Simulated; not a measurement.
# Zn (Fm-3m, 1 atom in the cell): heat capacity C_V against temperature, fitted and tested on a withheld row

This is not the structure that Zn takes at ambient pressure and room temperature (hexagonal, No. 194); it is a model or a phase of other conditions.

System: Zn (Fm-3m, 1 atom in the cell), 1 Zn in the cell. Cell as run: a = 2.719, b = 2.719, c = 2.719 Å, angles 60.0, 60.0, 60.0°, 1 atoms. From the study “Lattice dynamics of Zn (Fm-3m, 1 atom in the cell)”.

Method: DFT PBE+D3(BJ), scalar-relativistic, plane waves, PAW. Settings shared by all rows: cutoff 420 eV, 16×16×16 k-mesh, 4×4×4 q-mesh, Methfessel-Paxton occupations, smearing width 0.15 eV. These are harmonic frequencies at zero temperature: anharmonic shifts, linewidths and thermal expansion are left out.

Harmonic thermodynamic functions per atom, from the density of states. Interpolated from a 4×4×4 q mesh.

The table, with one value held back:

```csv
temperature (K),heat capacity C_V (J/mol-atom/K)
0,0.00
50,10.86
100,19.31
200,23.29
300,?
400,24.51
500,24.66
600,24.75
700,24.80
800,24.83
900,24.86
1000,24.87
```

Q: Fit the rows given and predict the heat capacity C_V at temperature = 300 K.

**Law.** At high temperature the harmonic heat capacity approaches 3R as C_V = 3R (1 − Θ²/20T² + b/T⁴), a parabola in 1/T², with Θ the second-moment Debye temperature. Only rows above 0.85 × 3R are used. In symbols, C_V = c0 + c1 w + c2 w², w = 10⁴/T², with heat capacity C_V in J/mol-atom/K.

**Fit.** Least squares on 8 rows gives c0 = 24.9425, c1 = -7.0501 and c2 = 1.761.

```csv
temperature (K),w,computed,fit,computed − fit
200,0.25,23.29,23.290,0.000
400,0.0625,24.51,24.509,0.001
500,0.04,24.66,24.663,-0.003
600,0.027778,24.75,24.748,0.002
700,0.020408,24.80,24.799,0.001
800,0.015625,24.83,24.833,-0.003
900,0.012346,24.86,24.856,0.004
1000,0.01,24.87,24.872,-0.002
```

The intercept, 24.94, stands against 3R = 24.94 J/(mol K). From the linear term, Θ = √(−20 × 10⁴ c1 / c0) = 238 K.

**Prediction.** At temperature = 300 K, w = 0.11111, so the law predicts 24.181 J/mol-atom/K. The computed value is 24.18 J/mol-atom/K, within one unit of its last digit of the prediction. The row lies between fitted rows, so this is an interpolation. The miss is of the size of the rounding of the printed values.

Measured cost: 100 s on 4 threads of Intel Xeon 6975P-C (Granite Rapids), shared host (DFPT phonons, PBE+D3(BJ), Zn, 1 atom, k-mesh 16×16×16, cutoff 420 eV, q-mesh 4×4×4).

[Logs are printed without paths, hosts, clocks, repeated set-up lines and the standing remarks that a program may print on its own settings, such as how far it seeks lower states.]

[Hosts, paths, dates, database ids (printed as entryN), source tags and the programs' standing remarks are cut or masked in the printed files.]
